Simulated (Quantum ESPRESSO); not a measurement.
# Calculated records

```cif
data_bas
_symmetry_space_group_name_H-M 'F-43m'
_symmetry_Int_Tables_number 216
_cell_length_a 4.7319
_cell_length_b 4.7319
_cell_length_c 4.7319
_cell_angle_alpha 90.000
_cell_angle_beta 90.000
_cell_angle_gamma 90.000
_cell_volume 105.95
loop_
_atom_site_label
_atom_site_type_symbol
_atom_site_symmetry_multiplicity
_atom_site_Wyckoff_symbol
_atom_site_fract_x
_atom_site_fract_y
_atom_site_fract_z
_atom_site_occupancy
B1 B 4 a 0.00000 0.00000 0.00000 1
As1 As 4 d 0.25000 0.25000 0.75000 1
_calc_subject 'BAs (F-43m): modes at Γ and the response to a field'
_calc_method 'DFT LDA, scalar-relativistic, plane waves, PseudoDojo norm-conserving pseudopotentials'
_calc_program 'Quantum ESPRESSO 7.5'
_calc_settings_of_one_run 'cutoff 88 Ry, 8×8×8 k-mesh, fixed occupations, response threshold 1.00e-18, field response on, q point (0, 0, 0)'
_calc_notes 'The field response is not converged in its k mesh. ε∞, the Born charges and what follows from them are probably not converged in the k mesh. These are harmonic frequencies at zero temperature: anharmonic shifts and linewidths and thermal expansion are left out.'
_calc_space_group_after_relaxation 'F-43m'
_calc_volume_per_atom '13.2 Å³'
_calc_gap_on_the_k_mesh '1.13 eV'
_calc_highest_optical_zone_centre_mode_no_lo_to_term '700.9 cm⁻¹'
_calc_highest_mode_moved_by_the_lo_to_term_probably_not_converged_in_the_k_mesh '704.9 cm⁻¹'
_calc_mean_high_frequency_dielectric_constant_probably_not_converged_in_the_k_mesh '10.0'
_calc_largest_born_charge_in_size_third_of_the_trace_probably_not_converged_in_the_k_mesh '0.578 e'
_calc_mean_static_dielectric_constant_probably_not_converged_in_the_k_mesh '10.1'
_calc_imaginary_optical_modes_at_the_zone_centre_no_q_mesh_in_this_session 'none'
```

Measured cost of this study's runs, whether or not they are used above (LDA, BAs, 2 atoms), on shared hosts:

| program | run | k-mesh | cutoff | hardware | runs | wall time |
| --- | --- | --- | --- | --- | --- | --- |
| Quantum ESPRESSO's pw.x | SCF | 6×6×6 | 88 Ry | 4 MPI ranks of Arm Neoverse V1 | 1 | 2.6 s |
| Quantum ESPRESSO's pw.x | cell relaxation | 8×8×8 | 106 Ry | 4 MPI ranks of Arm Neoverse V1 | 1 | 32 s |
| Quantum ESPRESSO's pw.x | SCF | 8×8×8 | 88 Ry | 4 MPI ranks of Arm Neoverse V1 | 1 | 5.5 s |
| Quantum ESPRESSO's ph.x | phonons by linear response | 8×8×8 | 88 Ry | 4 MPI ranks of Arm Neoverse V1 | 1 | 1.7 min |
| Quantum ESPRESSO's dynmat.x | zone-centre modes, IR and Raman | 8×8×8 | 88 Ry | 1 thread of Arm Neoverse V1 | 2 | 0.46 s each |

Each time is that of one step. Some steps read the files of earlier runs, which need not all be listed here.

[Host names and launcher messages were left out of these logs when they were recorded.]

[Logs are printed without paths, hosts, clocks, repeated set-up lines and the standing remarks that a program may print on its own settings, such as how far it seeks lower states.]

[Hosts, paths, dates, database ids (printed as entryN), source tags and the programs' standing remarks are cut or masked in the printed files.]
